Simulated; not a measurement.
# Tuning the hybrid under G0W0: LiTaO3 (R3c)

How do the start's gap and the G0W0 gap of LiTaO3 (R3c) follow the exact-exchange fraction?

Main program and level: unnamed code; G0W0 on a series of starts, plane waves, PAW.

### Step 1. Set-up

Symmetry: R3c, No. 161, trigonal system. The conventional cell has a = 5.154 Å, b = 5.154 Å, c = 13.783 Å, α = 90.00°, β = 90.00°, γ = 120.00°. Nearest to Li lie 6 O at 2.04 to 2.31 Å. Ta has 6 O at 1.91 to 2.07 Å nearest. Nearest to O lie 2 Ta at 1.91 to 2.07 Å and 2 Li at 2.04 to 2.31 Å. Farther neighbours and most contacts between anions are not listed.

The cell and positions come from the Crystallography Open Database and are kept as given unless a step says otherwise. Spin-orbit coupling is left out unless a step names it.

### Step 2. Start PBE

Now the one-shot GW correction: screening in the RPA, then the self-energy of the levels asked for. This step takes PAW set soft_1 files.

This step: G0W0 on PBE, plane waves, PAW; PAW set soft_1.

Input file input.yaml:

```yaml
crystal:
  lattice:
    - [2.577, 1.4878316437, 4.5943333333]
    - [-2.577, 1.4878316437, 4.5943333333]
    - [0.0, -2.9756632874, 4.5943333333]
  atoms:
    - { symbol: Li, position: [0.2808, 0.2808, 0.2808] }
    - { symbol: Li, position: [0.7808, 0.7808, 0.7808] }
    - { symbol: Ta, position: [0.0009, 0.0009, 0.0009] }
    - { symbol: Ta, position: [0.5009, 0.5009, 0.5009] }
    - { symbol: O, position: [0.11927, 0.3637, 0.72643] }
    - { symbol: O, position: [0.72643, 0.11927, 0.3637] }
    - { symbol: O, position: [0.3637, 0.72643, 0.11927] }
    - { symbol: O, position: [0.22643, 0.8637, 0.61927] }
    - { symbol: O, position: [0.8637, 0.61927, 0.22643] }
    - { symbol: O, position: [0.61927, 0.22643, 0.8637] }
kpoints:
  mp_grid: { grid: [4, 4, 4] }
hamiltonian:
  xc: pbe
  pseudopotentials: { kind: paw, paw: { folder: soft_1 } }
scf:
  occupations: { method: fixed }
gw:
  n_empty_bands: 440
  ecut_chi: 150.0
  qp_bands: [v3, c3]
  qp_kpoints: band_edges
  screening: { model: contour_deformation }
```

Run with:

```console
> dft run input.yaml --threads 2 --pin off --max-ram 73728MiB --backend cuda --events-out ev --progress --plain --runs-dir out --devices 1 --max-vram 13GiB
```

Numbers of over 12 decimals in the logs are rounded to 6 here.

The program printed:

```text
GPUs: using 1 of 1 available (devices: 1).
Engine: dft, x86_64-unknown-linux-gnu
Pseudopotentials: kind: paw
Pseudopotential: Li, paw, valence charge 3, recommended cutoff 420 eV (normal), soft_1/Li.paw
Pseudopotential: Ta, paw, valence charge 13, recommended cutoff 420 eV (normal), soft_1/Ta.paw
Pseudopotential: O, paw, valence charge 6, recommended cutoff 420 eV (normal), soft_1/O.paw
Functional definition: PBE
  parameter kappa = 0.804
  parameter beta = 0.066725
  exchange = pbe_x(kappa = kappa, mu = beta*pi^2/3)
  correlation = pbe_c(beta = beta)
device memory: the entry about to start is reckoned to put 1.7 GiB on a device that reports 52.8 GiB free (of which the cap on the GPU budget leaves the run 13.0 GiB)
GPU FFT provider: cuFFT
GPU libraries: cuBLAS 13.8.2, cuFFT 12.4.0, cuSOLVER 12.3.4
Crystal: 10 atoms, lattice volume = 105.692 Å³
Basis set: ecut = 420 eV, 2079 PW (Γ)
Bands: 44, of which v1, the nominal top of the filled ones, is band 34 counted from 1 (33 counted from 0)
Symmetry: 6 space group operations
Space group: R3c (ITA 161), of the structure as read, at distance tolerance 4.7e-5 Å
k-points: 13 of 64 (time reversal used)
Non-local potential: Li, projectors of the file, l = 0: 3, l = 1: 2, l = 2: 1
Non-local potential: Ta, projectors of the file, l = 0: 3, l = 1: 2, l = 2: 2, l = 3: 1
Non-local potential: O, projectors of the file, l = 0: 2, l = 1: 2, l = 2: 1
PAW form: soft (Blöchl's): semilocal exchange-correlation on the pseudo side does not see the compensation charge
PAW one-centre angular grid: Li, 110 points (default); XC on 96 Gauss nodes
PAW one-centre angular grid: Ta, 590 points (default); XC on 64 Gauss nodes
PAW one-centre angular grid: O, 110 points (default); XC on 64 Gauss nodes
Initial density: superposition of atomic densities (chi_scale 0.1, normalization cell, long waves kept (reshape's long-wave potential 0.00 eV rms))
Initial wavefunctions: pseudopotential atomic-orbital guess
GPU buffer pool allocated for 64000 grid points (all kernels)
GPU transforms: local potential and band sums: pruned to the plane-wave sphere, on 40×40×40
Functional: x = pbe(κ = 0.804, μ = 0.219515), c = pbe(β = 0.066725)
SCF iter   1: F=—  HF=-23693.424756 eV  |F-HF|=—  |Δ(HF+E_count)|=         —  Δρ=7.11e-2  dr2=4.41e0  ethr=3.10e-3  ⟨swp⟩=4.0  Hψ=2012  notcnv=0  defer=60
preconditioner: auto → Resta (q_TF=auto, 2.535 Å⁻¹)  ε∞=4.8  [insulator: Δε(μ)=4.406 eV  Ē_g=12.879 eV  n_scr=26 (ndim 8)  ℏωp=25.0 eV  f_vac=0.000  ε∞_Penn≈4.8]
SCF iter   2: F=—  HF=-23692.786778 eV  |F-HF|=—  |Δ(HF+E_count)|=   6.38e-1  Δρ=3.50e-2  dr2=7.35e-1  ethr=3.10e-3  ⟨swp⟩=2.2  Hψ=999  notcnv=0  defer=78
SCF iter   3: F=—  HF=-23692.769873 eV  |F-HF|=—  |Δ(HF+E_count)|=   1.69e-2  Δρ=1.65e-2  dr2=2.41e-1  ethr=1.08e-3  ⟨swp⟩=2.0  Hψ=777  notcnv=0  defer=103
SCF iter   4: F=—  HF=-23692.787127 eV  |F-HF|=—  |Δ(HF+E_count)|=   1.73e-2  Δρ=2.74e-3  dr2=6.74e-3  ethr=3.55e-4  ⟨swp⟩=2.9  Hψ=978  notcnv=0  defer=104
SCF iter   5: F=—  HF=-23692.793231 eV  |F-HF|=—  |Δ(HF+E_count)|=   6.10e-3  Δρ=5.15e-4  dr2=4.01e-4  ethr=9.91e-6  ⟨swp⟩=2.0  Hψ=784  notcnv=0  defer=104
SCF iter   6: F=—  HF=-23692.793680 eV  |F-HF|=—  |Δ(HF+E_count)|=   4.49e-4  Δρ=1.13e-4  dr2=1.68e-5  ethr=5.89e-7  ⟨swp⟩=2.0  Hψ=934  notcnv=0  defer=85
SCF iter   7: F=—  HF=-23692.793704 eV  |F-HF|=—  |Δ(HF+E_count)|=   2.38e-5  Δρ=2.83e-5  dr2=8.96e-7  ethr=2.47e-8  ⟨swp⟩=2.1  Hψ=869  notcnv=0  defer=50
SCF iter   8: F=-23692.793706 eV  HF=-23692.793706 eV  |F-HF|=4.20e-8  |Δ(HF+E_count)|=   1.42e-6  Δρ=5.99e-6  dr2=3.40e-8  ethr=1.47e-10  ⟨swp⟩=11.3  Hψ=2212  notcnv=0
SCF 1 converged in 8 iterations: F = -23692.793706 eV  dr2 = 3.40e-8
[...]
device memory: the entry about to start is reckoned to put 2.1 GiB on a device that reports 52.8 GiB free (of which the cap on the GPU budget leaves the run 13.0 GiB)
NSCF: frozen V_eff on 13 k-points
[...]
device memory: the entry about to start is reckoned to put 4.4 GiB on a device that reports 52.8 GiB free (of which the cap on the GPU budget leaves the run 13.0 GiB)
NSCF: frozen V_eff on 13 k-points
G₀W₀ screening: q 1/13
[... further progress lines ...]
device memory: the entry about to start is reckoned to put 0.7 GiB on a device that reports 50.3 GiB free (of which the cap on the GPU budget leaves the run 13.0 GiB)
NSCF: frozen V_eff on 1 k-points
device memory: the entry about to start is reckoned to put 0.7 GiB on a device that reports 50.3 GiB free (of which the cap on the GPU budget leaves the run 13.0 GiB)
NSCF: frozen V_eff on 1 k-points
device memory: the entry about to start is reckoned to put 0.7 GiB on a device that reports 50.3 GiB free (of which the cap on the GPU budget leaves the run 13.0 GiB)
NSCF: frozen V_eff on 1 k-points
SCF converged after 8 iterations
Free energy (F): -23692.793706 eV
Harris-Foulkes:  -23692.793706 eV  (|F-HF|=4.20e-8)
Internal energy: -23692.793706 eV  (E = F + TS)
E sigma→0 (E₀):  -23692.793706 eV
Fermi energy:    7.602100 eV
--- Per-component energies (eV) ---
  E_band       = -594.117077
  E_kinetic    = 1824.003518
  E_local      = -3994.780695  (includes V_loc(G=0)·N_el)
  E_nonlocal   = 257.660452
  E_hartree    = 1429.907936
  E_xc         = -1089.230898
  E_vxc        = -1037.358235  (∫ρ·V_xc dr)
  E_paw        = -17635.934338  (= ΣΔE_a)
  E_vpaw       = -503.463433  (= ΣTr[D̂ρ^β])
  E_aug_tail   = 0.005275  (compensation charges beyond the density's cutoff)
  E_ewald      = -4484.424955
  E_smearing   = -0.000000  (= −TS)
  E_closure    = -0.000000  (closes the sum)
  Σ components = -23692.793706   (vs F -23692.793706, Δ=0.00e0)
--- Band table (eV; the first three rows and the last of 13) ---
  k-point 0: bands = [... 30 lower, 7.1313, 7.2534, 7.6021, 7.6021, 11.5435, 11.5435, 11.8852, 13.5839, ... 6 higher]
  k-point 1: bands = [... 30 lower, 7.2116, 7.2704, 7.4366, 7.5451, 11.8096, 11.8537, 12.2561, 13.4928, ... 6 higher]
  k-point 2: bands = [... 30 lower, 7.2720, 7.2720, 7.3792, 7.3792, 12.3249, 12.3249, 12.9902, 12.9902, ... 6 higher]
  k-point 12: bands = [... 30 lower, 7.3241, 7.3241, 7.3241, 7.3241, 12.8998, 12.8998, 13.1870, 13.1870, ... 6 higher]
--- G₀W₀: contour deformation, 6 samples at zero and on the imaginary axis and 1 off it, 64 q-points, 440 empty bands' worth ---
  eigenvalues of the whole cell's RPA ε∞ on this k-mesh (on a slab, of 1 + 4πα/V) = 4.7329, 4.7329, 4.8138; static W/v taken at q = 0 is 0.210144
  gw.qp_kpoints: band_edges: 13 of 13 stored k-points solved, in 1 pass; an edge of the gap read off the rows below is read off those points alone
    ik  band        ε_KS         Σx   Σc(E_QP)       V_xc       Z   E_QP_lin       E_QP  E_QP is
     0    32      7.2534   -26.0033     4.3141   -20.9946  0.7501     6.5517     6.5588  root
     0    33      7.6021   -26.0353     4.5258   -20.8372  0.7450     6.9229     6.9297  root
     0    34      7.6021   -26.0353     4.5258   -20.8372  0.7450     6.9229     6.9297  root
     0    35     11.5435   -13.6341    -4.6608   -19.1255  0.7976    12.3818    12.3740  root
     0    36     11.5435   -13.6341    -4.6608   -19.1255  0.7976    12.3818    12.3740  root
     0    37     11.8852   -13.9339    -4.5893   -19.3567  0.7921    12.7270    12.7188  root
     1    32      7.2704   -25.8417     4.5460   -20.5757  0.7445     6.5421     6.5504  root
     1    33      7.4366   -25.6918     4.5719   -20.4225  0.7419     6.7314     6.7391  root
     1    34      7.5451   -25.9770     4.5480   -20.7514  0.7437     6.8604     6.8675  root
     1    35     11.8096   -13.9395    -4.6550   -19.4441  0.7936    12.6676    12.6591  root
     1    36     11.8537   -13.7537    -4.6587   -19.2616  0.7939    12.7114    12.7029  root
     1    37     12.2561   -14.2563    -4.7034   -19.8462  0.7869    13.1528    13.1426  root
     2    32      7.2720   -25.9175     4.6021   -20.5957  0.7438     6.5440     6.5523  root
     2    33      7.3792   -25.7567     4.5834   -20.4733  0.7416     6.6714     6.6793  root
[...]
12    33      7.3241   -25.7416     4.5810   -20.4519  0.7420     6.6073     6.6154  root
    12    34      7.3241   -25.7416     4.5810   -20.4519  0.7420     6.6073     6.6154  root
    12    35     12.8998   -13.8800    -4.9356   -19.7099  0.7805    13.8058    13.7940  root
    12    36     12.8998   -13.8800    -4.9356   -19.7099  0.7805    13.8058    13.7940  root
    12    37     13.1870   -15.0251    -4.9661   -20.9805  0.7703    14.1921    14.1762  root
```

It took 43 s on 1 × NVIDIA H100 80GB HBM3 (shared by 6 runs) with 2 threads of AMD EPYC 7R13 (Zen 3), shared host; peak memory 1.7 GiB; 65 s of CPU time.

Reading the cycles: dr2 is the Hartree energy of the density residual (eV), the measure of convergence; HF is the Harris–Foulkes estimate of the energy, which meets the free energy F at convergence.

This step gave:

```yaml
bands_summed: 474
rpa_eps_infinity_on_this_mesh_eigenvalues: 4.733, 4.733, 4.814
plane_waves_in_the_screening_matrix: 453
q_points_in_the_mesh: 64
g0w0_gap_on_the_mesh: 5.444 eV
k_of_the_valence_top: 0, 0, 0
k_of_the_conduction_bottom: 0, 0, 0
starting_gap_on_the_mesh: 3.941 eV
z_at_the_valence_top: 0.7450
z_at_the_conduction_bottom: 0.7976
least_direct_g0w0_gap_on_the_computed_points: 5.444 eV
```

The gap on the mesh goes from 3.94 eV to 5.44 eV, a correction of +1.50 eV. Between the two edge states, bare exchange in place of the xc potential would open the gap by 10.69 eV, and correlation takes back 9.19 eV.

### Step 3. Start PBE with 10 % screened exact exchange

The share of exact exchange in the start is moved, to follow start and result together. These starts are built on PBE, whatever the semilocal base run was.

This step: G0W0 on PBE, screened, (fraction 0.1, omega 0.2078 1/A), plane waves, PAW; PAW set soft_1.

input.yaml: that of step 2 with these lines changed.

```diff
@@ -19,3 +19,6 @@
 hamiltonian:
-  xc: pbe
+  xc:
+    exchange: pbe
+    correlation: pbe
+    exx: { coeff: 0.1, omega: 0.2078 }
   pseudopotentials: { kind: paw, paw: { folder: soft_1 } }
```

The program printed:

```text
GPUs: using 1 of 1 available (devices: 1).
[...]
davidson cushion auto → on  (no smearing: the cushion is to keep the highest requested band from converging to the state above it; pin scf.eigensolver.cushion to override)
[...]
GPU FFT provider: cuFFT
GPU libraries: cuBLAS 13.8.2, cuFFT 12.4.0, cuSOLVER 12.3.4
Crystal: 10 atoms, lattice volume = 105.692 Å³
Basis set: ecut = 420 eV, 2079 PW (Γ)
Bands: 44, of which v1, the nominal top of the filled ones, is band 34 counted from 1 (33 counted from 0)
Symmetry: 6 space group operations
[...]
k-points: 13 of 64 (time reversal used)
[...]
GPU buffer pool allocated for 64000 grid points (all kernels)
[...]
SCF iter   1: F=—  HF=-23693.356560 eV  |F-HF|=—  |Δ(HF+E_count)|=         —  Δρ=7.11e-2  dr2=4.50e0  ethr=1.00e-1  ⟨swp⟩=4.6  Hψ=1761  notcnv=0
[...]
0    32      6.8111   -26.0413     4.1446   -21.4466  0.7653     6.3586     6.3611  root
     0    33      7.1612   -26.0515     4.3407   -21.2850  0.7607     6.7331     6.7353  root
     0    34      7.1612   -26.0515     4.3407   -21.2850  0.7607     6.7331     6.7353  root
     0    35     11.6846   -13.4394    -4.5931   -18.7808  0.8106    12.4382    12.4328  root
     0    36     11.6846   -13.4394    -4.5931   -18.7808  0.8106    12.4382    12.4328  root
     0    37     12.0308   -13.7123    -4.5329   -18.9979  0.8055    12.7892    12.7835  root
     1    32      6.8160   -25.8757     4.3520   -21.0565  0.7604     6.3459     6.3488  root
     1    33      6.9901   -25.7115     4.3818   -20.8816  0.7579     6.5394     6.5420  root
[...]
12    34      6.8714   -25.7634     4.3896   -20.9158  0.7580     6.4105     6.4133  root
    12    35     13.0891   -13.6991    -4.8275   -19.3185  0.7950    13.8887    13.8810  root
    12    36     13.0891   -13.6991    -4.8275   -19.3185  0.7950    13.8887    13.8810  root
    12    37     13.3878   -14.8450    -4.8557   -20.5850  0.7858    14.2824    14.2720  root
[key lines of the parts left out:]
Free energy (F): -23692.773980 eV
Fermi energy:    7.161177 eV
```

Elapsed: 1.7 min, on 1 × NVIDIA H100 80GB HBM3 (shared by 6 runs) with 2 threads; peak memory 2.2 GiB; 2.1 min of CPU time.

Numbers from this step:

```yaml
bands_summed: 474
rpa_eps_infinity_on_this_mesh_eigenvalues: 4.300, 4.300, 4.350
plane_waves_in_the_screening_matrix: 453
q_points_in_the_mesh: 64
g0w0_gap_on_the_mesh: 5.697 eV
k_of_the_valence_top: 0, 0, 0
k_of_the_conduction_bottom: 0, 0, 0
starting_gap_on_the_mesh: 4.523 eV
z_at_the_valence_top: 0.7607
z_at_the_conduction_bottom: 0.8106
least_direct_g0w0_gap_on_the_computed_points: 5.697 eV
```

Against the run with 4×4×4 mesh, 440 empty bands, screening to 150 eV, PAW set soft_1 files on PBE, the gap moves by +0.25 eV, while the start moved by +0.58 eV.

### Step 4. Start PBE with 20 % screened exact exchange

This step: G0W0 on PBE, screened, (fraction 0.2, omega 0.2078 1/A), plane waves, PAW; PAW set soft_1.

input.yaml: that of step 3 with these lines changed.

```diff
@@ -22,3 +22,3 @@
     correlation: pbe
-    exx: { coeff: 0.1, omega: 0.2078 }
+    exx: { coeff: 0.2, omega: 0.2078 }
   pseudopotentials: { kind: paw, paw: { folder: soft_1 } }
```

The program printed:

```text
GPUs: using 1 of 1 available (devices: 1).
[...]
GPU FFT provider: cuFFT
GPU libraries: cuBLAS 13.8.2, cuFFT 12.4.0, cuSOLVER 12.3.4
Crystal: 10 atoms, lattice volume = 105.692 Å³
Basis set: ecut = 420 eV, 2079 PW (Γ)
Bands: 44, of which v1, the nominal top of the filled ones, is band 34 counted from 1 (33 counted from 0)
Symmetry: 6 space group operations
[...]
k-points: 13 of 64 (time reversal used)
[...]
1    32      6.3509   -25.9103     4.1691   -21.5516  0.7751     6.1609     6.1613  root
     1    33      6.5321   -25.7324     4.2022   -21.3565  0.7727     6.3581     6.3584  root
[...]
12    34      6.4070   -25.7865     4.2085   -21.3963  0.7728     6.2249     6.2253  root
    12    35     13.2896   -13.5202    -4.7203   -18.9171  0.8083    13.9709    13.9662  root
    12    36     13.2896   -13.5202    -4.7203   -18.9171  0.8083    13.9709    13.9662  root
    12    37     13.5988   -14.6670    -4.7469   -20.1785  0.7998    14.3699    14.3634  root
[key lines of the parts left out:]
Free energy (F): -23692.870649 eV
Fermi energy:    6.708119 eV
```

Run time: 94 s. Hardware: 1 × NVIDIA H100 80GB HBM3 (shared by 6 runs) with 2 threads; peak memory 2.2 GiB; 2 min of CPU time.

Numbers from this step:

- bands summed: 474
- RPA ε∞ on this mesh (eigenvalues): 3.944, 3.944, 3.973
- plane waves in the screening matrix: 453
- G0W0 gap on the mesh: 5.939 eV
- k of the valence top: 0, 0, 0
- k of the conduction bottom: 0, 0, 0
- starting gap on the mesh: 5.133 eV
- least direct G0W0 gap on the computed points: 5.939 eV

Against the run with 4×4×4 mesh, 440 empty bands, screening to 150 eV, PAW set soft_1 files on PBE with 10 % screened exact exchange, the gap moves by +0.24 eV, while the start moved by +0.61 eV.

### Step 5. Start PBE with 30 % screened exact exchange

This step: G0W0 on PBE, screened, (fraction 0.3, omega 0.2078 1/A), plane waves, PAW; PAW set soft_1.

input.yaml: that of step 4 with these lines changed.

```diff
@@ -22,3 +22,3 @@
     correlation: pbe
-    exx: { coeff: 0.2, omega: 0.2078 }
+    exx: { coeff: 0.3, omega: 0.2078 }
   pseudopotentials: { kind: paw, paw: { folder: soft_1 } }
```

The program printed:

```text
GPUs: using 1 of 1 available (devices: 1).
[...]
GPU FFT provider: cuFFT
GPU libraries: cuBLAS 13.8.2, cuFFT 12.4.0, cuSOLVER 12.3.4
Crystal: 10 atoms, lattice volume = 105.692 Å³
Basis set: ecut = 420 eV, 2079 PW (Γ)
Bands: 44, of which v1, the nominal top of the filled ones, is band 34 counted from 1 (33 counted from 0)
Symmetry: 6 space group operations
[...]
k-points: 13 of 64 (time reversal used)
[...]
1    32      5.8753   -25.9454     3.9964   -22.0605  0.7886     5.9866     5.9868  root
     1    33      6.0628   -25.7543     4.0320   -21.8468  0.7863     6.1871     6.1873  root
[...]
12    34      5.9314   -25.8106     4.0370   -21.8924  0.7864     6.0500     6.0502  root
    12    35     13.5007   -13.3434    -4.6138   -18.5063  0.8205    14.0524    14.0497  root
    12    36     13.5007   -13.3434    -4.6138   -18.5063  0.8205    14.0524    14.0497  root
    12    37     13.8198   -14.4915    -4.6392   -19.7619  0.8127    14.4548    14.4511  root
[key lines of the parts left out:]
Free energy (F): -23693.079543 eV
Fermi energy:    6.243358 eV
```

The job ended after 2 min (1 × NVIDIA H100 80GB HBM3 (shared by 6 runs) with 2 threads; peak memory 2.2 GiB; 2.5 min of CPU time).

Numbers from this step:

| Item | Value |
| --- | --- |
| bands summed | 474 |
| RPA ε∞ on this mesh (eigenvalues) | 3.646, 3.646, 3.661 |
| plane waves in the screening matrix | 453 |
| G0W0 gap on the mesh | 6.171 eV |
| k of the valence top | 0, 0, 0 |
| k of the conduction bottom | 0, 0, 0 |
| starting gap on the mesh | 5.770 eV |
| least direct G0W0 gap on the computed points | 6.171 eV |

Against the run with 4×4×4 mesh, 440 empty bands, screening to 150 eV, PAW set soft_1 files on PBE with 20 % screened exact exchange, the gap moves by +0.23 eV, while the start moved by +0.64 eV.

(Part 1 of 2 ends here.)

[Paths, hosts, dates, memory and timing lines, banners, echoed tables and standing remarks are left out of the program output.]

[Logs are printed without paths, hosts, clocks, repeated set-up lines and the standing remarks that a program may print on its own settings, such as how far it seeks lower states.]

[Runs of the session that timed out or met a known fault of the program may be left out.]

[Cells called generated may have been cut or substituted from an entry of the Crystallography Open Database or the Materials Project.]

[Hosts, paths, dates, database ids (printed as entryN), source tags and the programs' standing remarks are cut or masked in the printed files.]
